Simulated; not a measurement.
# AlN (P6_3mc): Ca_Al, q = 0, part 2 of 3

How does the lattice of AlN (P6_3mc) respond to Ca_Al at charge 0, and which states lie at the filling edge? The model is a cell of 72 host atoms with 1 Al taken out and 1 Ca put in.

Plane-wave PAW DFT, r2SCAN and HSE06; relaxation and single points of a defect supercell.

So far: The structure; Geometry, r2SCAN.

### 2. Geometry, r2SCAN (continued)

Level of this step: plane-wave PAW DFT, r2SCAN; relaxation of all atoms of a supercell; PAW set soft_1.

Relaxation path:

```
step  energy less that of the first step (eV)  largest force component (eV/Å)
   1                                   0.0000                          7.7762
   2                                  -4.1540                          2.7822
   3                                  -5.2139                          0.3628
   4                                  -5.2008                          0.7939
   5                                  -5.2785                          0.1653
   6                                  -5.2819                          0.3475
   7                                  -5.3024                          0.1647
   8                                  -5.3141                          0.1366
   9                                  -5.2831                          0.3061
  10                                  -5.3195                          0.0633
  11                                  -5.3206                          0.0290
  12                                  -5.3208                          0.0081
```

Relaxation steps 4, 9 were tried and not accepted.

The atoms that moved most (Å, from the sites as typed, ahead of the random displacement, the mean shift of all atoms taken out):

```
atom      dx      dy      dz  length
 N35   0.323  -0.186  -0.130   0.395
 N11  -0.234  -0.117  -0.094   0.279
 N43  -0.015   0.258  -0.093   0.274
 N40   0.005  -0.003   0.233   0.233
Al33   0.056  -0.032  -0.107   0.125
Ca34   0.064  -0.040  -0.098   0.124
Al58   0.074   0.020   0.030   0.082
Al26   0.020  -0.074   0.030   0.082
```

The largest force component ends at 0.0081 eV/Å, within the tolerance of 0.02 eV/Å. The energy fell by 5.32 eV, counted from the randomly displaced start.

Neighbours of Ca34 at the end:

```
atom  distance (Å)
 N43         2.173
 N11         2.173
 N35         2.181
 N40         2.232
 N36         2.919
Al33         3.069
 Al9         3.073
Al41         3.074
Al26         3.117
Al58         3.119
```

### 3. Relaxation, HSE06

A change of functional changes the forces, most of all where a carrier localises, so the structure is relaxed again under HSE06.

Contents of q0_M1.hrelax/input.yaml:

```yaml
crystal:
  checkpoint: "../q0_M1.relax.run"
  host: checkpoint
basis:
  ecutwfc: 420
  xc_grid: 2
hamiltonian:
  xc: hse06
  pseudopotentials: { kind: paw, paw: { folder: soft_1 } }
kpoints:
  mp_grid: { grid: [1, 1, 1], shift: [0.25, 0.25, 0.25] }
magnetization:
  spin_polarized: true
  initial_magnetization: 1
  spin_locking: { lock_magnetization: hard }
scf:
  occupations: { method: fixed }
  max_iter: 100
output:
  forces: true
  charged_corrections:
    epsilon: [4.49, 4.49, 4.72]
    static_epsilon: [8.15, 8.15, 9.65]
    defect_position: [0.444444, 0.555556, 0.499602]
relax:
  f_tol: 0.03
  max_steps: 40
  escape_saddle: false
checkpoint:
  write: "../q0_M1.hrelax.run"
  compress: false
  write_wavefunctions: true
  write_every: 100000
```

Run with:

```console
$ dft run input.yaml --threads 8 --pin off --max-ram 18841MiB --backend cpu --events-out ev --progress --plain --runs-dir out
```

Numbers of over 12 decimals in the logs are rounded to 6 here.

What it wrote:

```text
[...]
Warning: kpoints.mp_grid.shift: disabling space-group detection — at a shift other than 0 and half a step a hybrid functional's run that is held to the crystal's symmetry can end above its lowest state, and by default nothing tells of it, so the full k-mesh [...]
crystal.checkpoint: the structure is that of <dir>, a `relax` run, at its step 12: its result, under r2scan at a charge of 0 e; 72 atoms read, 1 with a starting moment; this deck's functional is hse06; [...]
exact exchange: scf.exx.singularity resolves to wigner_seitz, which cuts the screened interaction at the faces of the exchange supercell's Wigner-Seitz cell, so that each pair interacts once, at the shortest of its separations (the periodic images that this [...]
[...]
davidson cushion auto → on  (no smearing: the cushion is to keep the highest requested band from converging to the state above it; pin scf.eigensolver.cushion to override)
Crystal: 72 atoms, lattice volume = 748.907 Å³
Basis set: ecut = 420 eV, 14685 PW (Γ), exchange–correlation on 128×128×144 points (8 copies of the dense FFT grid, shifted against one another)
Bands: 220, of which v1, the nominal top of the filled ones, is band 148 counted from 1 (147 counted from 0)
Symmetry: 1 space group operations
k-points: 1
[...]
Starting moments: Σ|m| = 1 μB on 1 of 72 sites
[...]
SCF iter  18: F=-34548.604482 eV  HF=-34548.604482 eV  |F-HF|=1.18e-8  |Δ(HF+E_count)|=   1.20e-8  Δρ=1.14e-6 (↑8.54e-7 ↓1.14e-6)  dr2=1.70e-8  dr2_m=4.25e-9  M=1.000 μB ∫|m|=1.091 μB  ethr=3.92e-11  ⟨swp⟩=3.0  Hψ=1083  notcnv=0
SCF 1 converged in 18 iterations: F = -34548.604482 eV  dr2 = 1.70e-8
[...]
Starting moments: Σ|m| = 1 μB on 1 of 72 sites; this step starts from the density that it was given
[...]
Exchange kernel: α = 0.2500, screened, ω = 0.2079 Å⁻¹, Wigner–Seitz truncation, v(0) = 858.6100 eV·Å³, q-mesh 1×1×1, nearest image of the exchange supercell L = 9.32 Å, pair-density grid 45×45×48, without the augmentation charges, whose exchange is taken in [...]
Frozen-core exchange: fock
[...]
SCF iter   7: F=-34565.634755 eV  HF=-34565.634789 eV  |F-HF|=3.37e-5  |Δ(HF+E_count)|=   5.97e-5  Δρ=9.12e-5 (↑9.12e-5 ↓6.32e-5)  dr2=6.43e-5  dr2_m=3.09e-5  M=1.000 μB ∫|m|=1.158 μB  ethr=2.84e-7  ⟨swp⟩=4.0  Hψ=1313  notcnv=0
SCF 2 stopped early in 7 iterations: F = -34565.634755 eV  dr2 = 6.43e-5
  Residual-converged pass: ⟨swp⟩=3.0  Hψ=1118  notcnv=0  max |occ|·‖R‖ = 6.7e-6 eV (tolerance 6.7e-6 eV)  dr2=6.52e-5  dr2_m=3.08e-5  dr2_onsite=6.85e-6  max |Δocc| = 0.0e0
hybrid outer 1: dexx = +2.229e-1 eV, tail = 2.63e-4 eV
SCF iter   1: F=—  HF=-34565.633524 eV  |F-HF|=—  |Δ(HF+E_count)|=         —  Δρ=3.54e-5 (↑3.54e-5 ↓1.78e-5)  dr2=1.42e-5  dr2_m=2.65e-6  M=1.000 μB ∫|m|=1.158 μB  β_m=0.30  ethr=4.45e-7  ⟨swp⟩=3.5  Hψ=985  notcnv=0
[...]
SCF iter   7: F=-34565.633535 eV  HF=-34565.633535 eV  |F-HF|=2.22e-8  |Δ(HF+E_count)|=   4.16e-8  Δρ=1.47e-6 (↑7.63e-7 ↓1.47e-6)  dr2=2.89e-8  dr2_m=5.43e-9  M=1.000 μB ∫|m|=1.158 μB  ethr=5.69e-11  ⟨swp⟩=5.0  Hψ=1137  notcnv=0  defer=4
SCF 3 converged in 7 iterations: F = -34565.633535 eV  dr2 = 2.89e-8
[...]
hybrid outer 2: dexx = +2.675e-5 eV, tail = 8.10e-8 eV, Δε = 3.00e-3 eV (about 8.62e-5 eV left of the loop's levels), ΔF = 1.16e-2 eV/Å (tail 1.08e-3)
this state was not tested for a lower state beside it, because the functional holds exact exchange (a hybrid, or Hartree-Fock), whose exchange loop this test does not read (fock_operator); [...]
relax step   1: F+E_penalty+E_count = -34565.63353574 eV  Δ(F+E_penalty+E_count) = +0.000e0 eV  max|allowed force component| = 4.313e-1 eV/Å  Δτ_max = 0.0000 Å  (32 SCF iters, accepted)
[...]
relax step   2: F+E_penalty+E_count = -34565.65304677 eV  Δ(F+E_penalty+E_count) = -1.951e-2 eV  max|allowed force component| = 2.938e-1 eV/Å  Δτ_max = 0.0147 Å  (8 SCF iters, dr2 threshold 1.16e-5 eV, accepted)
relax step   3: F+E_penalty+E_count = -34565.66435730 eV  Δ(F+E_penalty+E_count) = -1.131e-2 eV  max|allowed force component| = 9.468e-2 eV/Å  Δτ_max = 0.0321 Å  (10 SCF iters, dr2 threshold 5.39e-6 eV, accepted)
relax step   4: F+E_penalty+E_count = -34565.66643866 eV  Δ(F+E_penalty+E_count) = -2.081e-3 eV  max|allowed force component| = 1.888e-2 eV/Å  Δτ_max = 0.0055 Å  (10 SCF iters, dr2 threshold 9.31e-7 eV, accepted)
[...]
relax step   5: F+E_penalty+E_count = -34565.66643867 eV  Δ(F+E_penalty+E_count) = -8.586e-9 eV  max|allowed force component| = 1.887e-2 eV/Å  Δτ_max = 0.0000 Å  (4 SCF iters, accepted)
hybrid SCF converged: 2 outer / 4 inner (+0 warm-up), last move |dexx| = 2.03e-10 eV, tail = 2.75e-8 eV
Magnetization: 1.0000 μB (148.0000 up, 147.0000 down)
Absolute magnetization: 1.1493 μB (∫|ρ↑−ρ↓|, with the PAW one-centre terms)
[...]
Per-site moments (μB) at R_I (Å): [(-3.4948422467159025e-5, 0.773157), (-0.000102332, 0.754052), (0.0041846, 0.771777), [... 69 left out ...]
Free energy (F): -34565.666439 eV
[...]
Internal energy: -34565.666439 eV  (E = F + TS)
E sigma→0 (E₀):  -34565.666439 eV
Fermi energy:    6.676340 (↑ 6.577203, ↓ 6.676340) eV
[...]
--- Forces (eV/Å), atoms counted from 1 ---
  atom   1  Al     0.00094402     0.00750422     0.00201371
  atom   2  Al     0.00437700     0.01078481    -0.00198232
  [... 6 atoms left out ...]
  atom   9  Al     0.01887355     0.00419346     0.01242216
  [... 1 atom left out ...]
  atom  11  N     -0.00240826    -0.00391488     0.00144722
  [... 1 atom left out ...]
  atom  13  Al    -0.00703372    -0.00323282    -0.00097731
  [... 20 atoms left out ...]
  atom  34  Ca    -0.00408556     0.00036105    -0.00614040
  atom  35  N     -0.00328691     0.00107266    -0.00127129
  atom  36  N      0.01262743    -0.00652294    -0.00785560
  atom  37  Al    -0.00373784     0.00176740    -0.00700243
  [... 2 atoms left out ...]
  atom  40  N      0.00512717    -0.00312333     0.01023025
  [... 2 atoms left out ...]
  atom  43  N      0.00094449     0.00420731     0.00068791
  [... 1 atom left out ...]
  atom  45  Al    -0.00126941     0.00718731     0.00176303
  [... 27 atoms left out ...]
  max |Σ_I F_I| component: 3.56e-5 eV/Å
--- Band table (eV) ---
[...]
guard bands above this table: 20 of the run's 220 bands. The solve was not asked for them (output.publish_guard_bands: true or output.eigenvalues: true publishes all)
--- Relaxed structure (5 steps of the walk, 5 accepted, 0 SCFs on fresh bases) ---
  F+E_penalty+E_count = -34565.66643867 eV   max|allowed force component| = 1.887e-2 eV/Å
  atoms:
    - { symbol: Al, position: [0.221563, 0.111711, 0.249376], spin: 0.0 }
    - { symbol: Al, position: [0.105979, 0.222229, 0.500103], spin: 0.0 }
    [... 6 atoms left out ...]
    - { symbol: Al, position: [0.215862, 0.442182, 0.247222], spin: 0.0 }
    [... 1 atom left out ...]
    - { symbol: N, position: [0.192821, 0.431414, 0.431706], spin: 0.0 }
    [... 1 atom left out ...]
    - { symbol: Al, position: [0.222011, 0.445473, 0.755090], spin: 0.0 }
    [... 20 atoms left out ...]
    - { symbol: Ca, position: [0.450774, 0.549704, 0.491735], spin: 0.0 }
    - { symbol: N, position: [0.580238, 0.420329, 0.426111], spin: 1.0 }
    - { symbol: N, position: [0.445294, 0.555259, 0.196342], spin: 0.0 }
    - { symbol: Al, position: [0.555571, 0.445029, 0.758379], spin: 0.0 }
    [... 2 atoms left out ...]
    - { symbol: N, position: [0.445056, 0.555546, 0.715027], spin: 0.0 }
    [... 2 atoms left out ...]
    - { symbol: N, position: [0.569132, 0.807666, 0.431739], spin: 0.0 }
    [... 1 atom left out ...]
    - { symbol: Al, position: [0.555125, 0.778583, 0.755062], spin: 0.0 }
    [... 27 atoms left out ...]
```

It took 13 min on 8 threads of Arm Neoverse V1, shared host; peak memory 3.5 GiB.

Step by step:

```
step  energy less that of the first step (eV)  largest force component (eV/Å)
   1                                   0.0000                          0.4313
   2                                  -0.0195                          0.2938
   3                                  -0.0308                          0.0947
   4                                  -0.0329                          0.0189
   5                                  -0.0329                          0.0189
```

The atoms that moved most (Å):

```
atom      dx      dy      dz  length
Al33  -0.004   0.002  -0.038   0.038
Ca34   0.023  -0.011   0.017   0.031
 N35   0.020  -0.012  -0.014   0.028
Al26  -0.005  -0.025   0.009   0.027
Al58   0.019   0.016   0.009   0.026
 N11   0.022   0.009   0.006   0.024
 N43   0.003  -0.020   0.005   0.021
Al10   0.009  -0.007  -0.009   0.014
```

The largest force component ends at 0.0189 eV/Å, within the tolerance of 0.03 eV/Å. The energy fell by 0.03 eV.

Neighbours of Ca34 at the end:

```
atom  distance (Å)
 N43         2.168
 N11         2.168
 N35         2.189
 N40         2.225
 N36         2.942
 Al9         3.087
Al41         3.087
Al33         3.098
Al26         3.115
Al58         3.115
 Al2         3.137
Al66         3.137
Al37         3.147
```

(Part 2 of 3 ends here.)

[Logs are printed without paths, hosts, clocks, repeated set-up lines and the standing remarks that a program may print on its own settings, such as how far it seeks lower states.]

[Hosts, paths, dates, database ids (printed as entryN), source tags and the programs' standing remarks are cut or masked in the printed files.]

[A defect's name tells the site on which it was built; relaxed atoms can leave that site.]

[For some hosts the program warned that the k-mesh of the response run may be too coarse for force constants and the static dielectric constant; such warnings are not shown here.]
